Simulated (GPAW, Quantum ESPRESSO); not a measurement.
# S K-edge XANES of TiS2 (P-3m1), part 4 of 5

Aim: the S K edge of TiS2 (P-3m1) by two routes, a Lanczos recursion (XSpectra) and a sum over empty bands (GPAW), to see which features are robust.

Quantum ESPRESSO 7.5 and GPAW 26.7.0; core-hole supercells, plane-wave PAW LDA.

So far. Step 8 (Spectrum with XCH, S atom 2 (Quantum ESPRESSO)): The total-energy difference is 2473.22 eV. One term is added: -16.82 eV, since the hole is spin-paired here and a spin-polarised one costs that much less in the free atom (computed apart). The photon energy is then 2456.39 eV. The functional leaves an error in such absolute values: in the free atom LDA prices this hole 9.1 eV below PBE (computed apart), and PBE is itself good to a few eV.

The database entry behind the starting cell is an old determination (1949), so it need not match the best structure at ambient conditions.

## (11) Spectrum without a core hole, S atom 2 (GPAW)

Level of this step: X-ray absorption from dipole matrix elements to empty bands, plane-wave PAW LDA (GPAW).

This cheap baseline ignores the attraction of the hole: it shows the absorber's empty states as they are in the ground state. The data set with a hole of occupation 0 only carries the core orbital.

File xas.py:

```python
import numpy as np
from ase import Atoms
from ase.parallel import parprint, paropen
from gpaw import GPAW, PW, FermiDirac, Mixer, MixerDif, setup_paths
from gpaw.test import gen
setup_paths.insert(0, '.')
gen('S', name='nch1s', xcname='LDA', corehole=(1, 0, 0), write_xml=True)
from gpaw.mpi import world
world.barrier()

atoms = Atoms('TiS2',
    cell=[[3.412, 0, 0],
     [-1.706, 2.95487868, 0],
     [0, 0, 5.695]],
    scaled_positions=[[0, 0, 0],
     [0.66666667, 0.33333333, 0.75],
     [0.33333333, 0.66666667, 0.25]],
    pbc=True)
atoms.calc = calc = GPAW(legacy_gpaw=True, mode=PW(500, force_complex_dtype=True), xc='LDA', setups={1: 'nch1s'},
    kpts={'size': (11, 11, 6), 'gamma': True}, occupations=FermiDirac(0.1),
    charge=0, mixer=Mixer(0.1, 5, 50), maxiter=150,
    convergence={'density': 0.0001, 'eigenstates': 1e-6}, txt='scf.txt')
energy = atoms.get_potential_energy() + calc.get_reference_energy()
ef = calc.get_fermi_level()
out = dict(energy=energy, fermi=ef, forces=atoms.get_forces().tolist())
parprint(f'all-electron energy {energy:.4f} eV, Fermi level {ef:.4f} eV')
ev = np.array([[calc.get_eigenvalues(k, s) for k in range(len(calc.get_ibz_k_points()))] for s in range(calc.get_number_of_spins())])
out['homo'], out['lumo'], out['counts'] = ev[ev < ef].max(), ev[ev > ef].min(), sorted(set((ev < ef).sum((0, 2)).tolist()))
out['filled'] = (ev[:, 0] < ef).sum(1).tolist()

from ase.units import Ha
from gpaw.xas import dipole_matrix_elements
nb = int(calc.get_number_of_electrons() / 2) + 42
top = nb
nscf = calc.fixed_density(kpts={'size': (8, 8, 5), 'gamma': True},
    convergence={'eigenstates': 1.0}, txt='nscf.txt')
nscf.diagonalize_full_hamiltonian(nbands=nb)
cell = atoms.cell.array
ops = [cell.T @ U.T @ np.linalg.inv(cell.T) for U in nscf.wfs.kd.symmetry.op_scc]
E = np.arange(-25, 34, 0.1)
fwhm = np.interp(E, [4, 25], [0.9, 3.5])
Y, X, zero, highest = 0, 0, 1e9, 1e9
for spin in range(nscf.get_number_of_spins()):
    wfs = nscf.wfs
    A = dipole_matrix_elements(wfs.setups[1])
    eps = np.zeros((wfs.kd.nibzkpts, nb))
    d = np.zeros((3, A.shape[1], wfs.kd.nibzkpts, nb), complex)
    for kpt in wfs.kpt_u:
        if kpt.s == spin and 1 in kpt.P_ani:
            eps[kpt.k] = kpt.eps_n * Ha
            d[:, :, kpt.k] = (kpt.weight * wfs.nspins / 2) ** 0.5 * np.inner(A, kpt.P_ani[1])
    world.sum(eps)
    world.sum(d)
    T = np.einsum('amkn,bmkn->abkn', d, d.conj()).real
    T = sum(np.einsum('ai,ijkn,bj->abkn', R, T, R) for R in ops) / len(ops)
    empty = eps > ef
    zero, highest = min(zero, eps[empty].min()), min(highest, eps[:, top - 1].min())
    lines = [(eps, T, empty)] if spin == 0 else lines + [(eps, T, empty)]
for eps, T, empty in lines:
    f = np.einsum('aakn->akn', T).reshape(3, -1)
    x = eps.ravel() - zero
    w = np.interp(x, E, fwhm) / 2.35482
    g = np.exp(-0.5 * ((E[:, None] - x) / w) ** 2) / (w * (2 * np.pi) ** 0.5)
    Y = Y + (f * empty.ravel()) @ g.T
    X = X + (f * ~empty.ravel()) @ g.T
out.update(E=E.round(2).tolist(), xas=Y.tolist(), xes=X.tolist(), zero=zero, valid=highest - zero, nk=len(eps), nb=nb)
for i in range(0, len(E), 10):
    parprint(f'{E[i]:7.2f}', *(f'{v:10.3e}' for v in Y[:, i]))
import json
with paropen('out.json', 'w') as f:
    json.dump(out, f)
```

Run with:

```console
$ OMP_NUM_THREADS=1 mpirun -n 4 gpaw python xas.py
```

Numbers of over 12 decimals in the logs are rounded to 6 here.

Output:

```text
Input parameters:
  convergence: {density: 0.0001,
                eigenstates: 1e-06}
  kpts: {gamma: True,
         size: (11, 11, 6)}
  maxiter: 150
  mixer: {backend: pulay,
          beta: 0.1,
          method: separate,
          nmaxold: 5,
          weight: 50}
  mode: {ecut: 500.0,
         force_complex_dtype: True,
         name: pw}
  occupations: {fixmagmom: False,
                name: fermi-dirac,
[...]
*p    :     0.738861
*d    :     0.000000
--------------------------------

Diagonalizing with gridspacing h=0.050

state   all-electron     PAW
-------------------------------
3s:      -0.634959    -0.635587
3p:      -0.261139    -0.261554
*d:                    0.043150
*f:                    0.074695
-------------------------------
all-electron energy -44843.9535 eV, Fermi level 5.5491 eV
[...]
32.00  2.342e-06  2.032e-06  2.419e-06
  33.00  2.342e-06  2.147e-06  2.726e-06
[key lines of the parts left out:]
Converged after 14 iterations.
Dipole moment: (0.000000, -0.000000, 0.000000) |e|*Ang
Free energy:    -20.846359
Fermi level: 5.54914
```

The S K spectrum, S atom 2, no core hole (energy from the lowest empty level; intensity scaled to a mean of 1 over the first 20 eV; polarised curves are means over the symmetry-equivalent atoms):

```csv
E (eV),isotropic,ε ⊥ c,ε ∥ c
-2.0,0.00,0.00,0.00
-1.0,0.01,0.01,0.01
0.0,0.54,0.38,0.85
1.0,1.27,1.30,1.21
2.0,1.16,1.17,1.16
3.0,1.79,2.17,1.03
4.0,1.69,1.49,2.08
5.0,0.04,0.02,0.10
6.0,0.11,0.08,0.16
7.0,0.47,0.43,0.57
8.0,0.88,0.85,0.94
9.0,1.24,1.23,1.26
10.0,1.43,1.44,1.42
11.0,1.51,1.54,1.44
12.0,1.43,1.44,1.41
13.0,1.08,1.11,1.04
14.0,0.88,0.94,0.76
15.0,0.75,0.78,0.68
16.0,0.72,0.72,0.73
17.0,0.83,0.83,0.84
18.0,0.91,0.90,0.94
19.0,0.94,0.89,1.02
20.0,1.00,0.96,1.08
21.0,1.10,1.10,1.11
22.0,1.14,1.17,1.07
23.0,1.05,1.09,0.97
24.0,0.90,0.91,0.87
25.0,0.76,0.76,0.78
26.0,0.72,0.72,0.72
27.0,0.73,0.75,0.69
28.0,0.73,0.76,0.68
29.0,0.71,0.72,0.67
30.0,0.69,0.70,0.67
31.0,0.70,0.70,0.71
32.0,0.74,0.71,0.79
```

Main maxima below 24 eV (height): 1.5 eV (1.65), 3.5 eV (2.65), 11.3 eV (1.52) and 21.8 eV (1.14). 

The same matrix elements for filled bands give the S K emission of S atom 2 (ground-state approximation; energy from the lowest empty level, largest value 1):

```csv
E (eV),emission
-24.00,0.00
-23.25,0.00
-22.50,0.00
-21.75,0.00
-21.00,0.00
-20.25,0.00
-19.50,0.00
-18.75,0.00
-18.00,0.00
-17.25,0.00
-16.50,0.00
-15.75,0.00
-15.00,0.00
-14.25,0.00
-13.50,0.00
-12.75,0.00
-12.00,0.01
-11.25,0.00
-10.50,0.00
-9.75,0.00
-9.00,0.00
-8.25,0.00
-7.50,0.00
-6.75,0.00
-6.00,0.01
-5.25,0.15
-4.50,0.49
-3.75,0.51
-3.00,0.80
-2.25,0.91
-1.50,0.73
-0.75,0.39
0.00,0.06
0.75,0.00
1.50,0.00
2.25,0.00
3.00,0.00
```

Emission maxima: -2.6 eV (1.00).

## (12) Reference energy of the supercell (GPAW)

Total energies of two programs can't be mixed, so the cell and mesh of GPAW's hole run get a reference energy of their own.

File scf.py:

```python
import numpy as np
from ase import Atoms
from ase.parallel import parprint, paropen
from gpaw import GPAW, PW, FermiDirac, Mixer, MixerDif, setup_paths
from gpaw.test import gen
setup_paths.insert(0, '.')
gen('S', name='nch1s', xcname='LDA', corehole=(1, 0, 0), write_xml=True)
from gpaw.mpi import world
world.barrier()

atoms = Atoms('Ti3S6',
    cell=[[0, -5.90975736, 0],
     [5.118, -2.95487868, 0],
     [-1.706, 2.95487868, 5.695]],
    scaled_positions=[[0, 0, 0],
     [0.33333333, 0.33333333, 0],
     [0.66666667, 0.66666667, 0],
     [0.91666667, 0.58333333, 0.75],
     [0.25, 0.91666667, 0.75],
     [0.58333333, 0.25, 0.75],
     [0.75, 0.08333333, 0.25],
     [0.08333333, 0.41666667, 0.25],
     [0.41666667, 0.75, 0.25]],
    pbc=True)
atoms.calc = calc = GPAW(legacy_gpaw=True, mode=PW(500, force_complex_dtype=True), xc='LDA', setups={3: 'nch1s'},
    kpts={'size': (4, 4, 4), 'gamma': True}, occupations=FermiDirac(0.1),
    charge=0, mixer=Mixer(0.1, 5, 50), maxiter=150,
    convergence={'density': 0.0001, 'eigenstates': 1e-6}, txt='scf.txt')
energy = atoms.get_potential_energy() + calc.get_reference_energy()
ef = calc.get_fermi_level()
out = dict(energy=energy, fermi=ef, forces=atoms.get_forces().tolist())
parprint(f'all-electron energy {energy:.4f} eV, Fermi level {ef:.4f} eV')
ev = np.array([[calc.get_eigenvalues(k, s) for k in range(len(calc.get_ibz_k_points()))] for s in range(calc.get_number_of_spins())])
out['homo'], out['lumo'], out['counts'] = ev[ev < ef].max(), ev[ev > ef].min(), sorted(set((ev < ef).sum((0, 2)).tolist()))
out['filled'] = (ev[:, 0] < ef).sum(1).tolist()
import json
with paropen('out.json', 'w') as f:
    json.dump(out, f)
```

Run with:

```console
$ OMP_NUM_THREADS=1 mpirun -n 4 gpaw python scf.py
```

Output:

```text
Input parameters:
  convergence: {density: 0.0001,
                eigenstates: 1e-06}
  kpts: {gamma: True,
         size: (4, 4, 4)}
  maxiter: 150
  mixer: {backend: pulay,
          beta: 0.1,
          method: separate,
          nmaxold: 5,
          weight: 50}
  mode: {ecut: 500.0,
         force_complex_dtype: True,
         name: pw}
  occupations: {fixmagmom: False,
                name: fermi-dirac,
[...]
3s(2) :    -0.634959     1.191395
*s    :     0.365041
3p(4) :    -0.261139     0.997058
*p    :     0.738861
*d    :     0.000000
--------------------------------

Diagonalizing with gridspacing h=0.050

state   all-electron     PAW
-------------------------------
3s:      -0.634959    -0.635587
3p:      -0.261139    -0.261554
*d:                    0.043150
*f:                    0.074695
-------------------------------
all-electron energy -134531.8027 eV, Fermi level 5.5916 eV
[key lines of the parts left out:]
Converged after 18 iterations.
Dipole moment: (-0.000000, 0.000000, 0.000000) |e|*Ang
Free energy:    -62.487661
Fermi level: 5.59157
```

Hardware: 4 MPI ranks.

Reference energy: -134531.803 eV with the cores included.

[end of part 4 of 5]

[Banner, clock and machine lines of the logs are left out without a mark of their own.]

[Logs are printed without paths, hosts, clocks, repeated set-up lines and the standing remarks that a program may print on its own settings, such as how far it seeks lower states.]

[Hosts, paths, dates, database ids (printed as entryN), source tags and the programs' standing remarks are cut or masked in the printed files.]

[Lists of maxima count a maximum above −3 eV only where it reaches 4 % of the highest in the window and stands out from its surroundings by 2 % of it (1.5 % where it reaches 55 %); shoulders and weaker maxima are passed over, and of the rest the first, up to two pre-edge ones and the few strongest are named.]
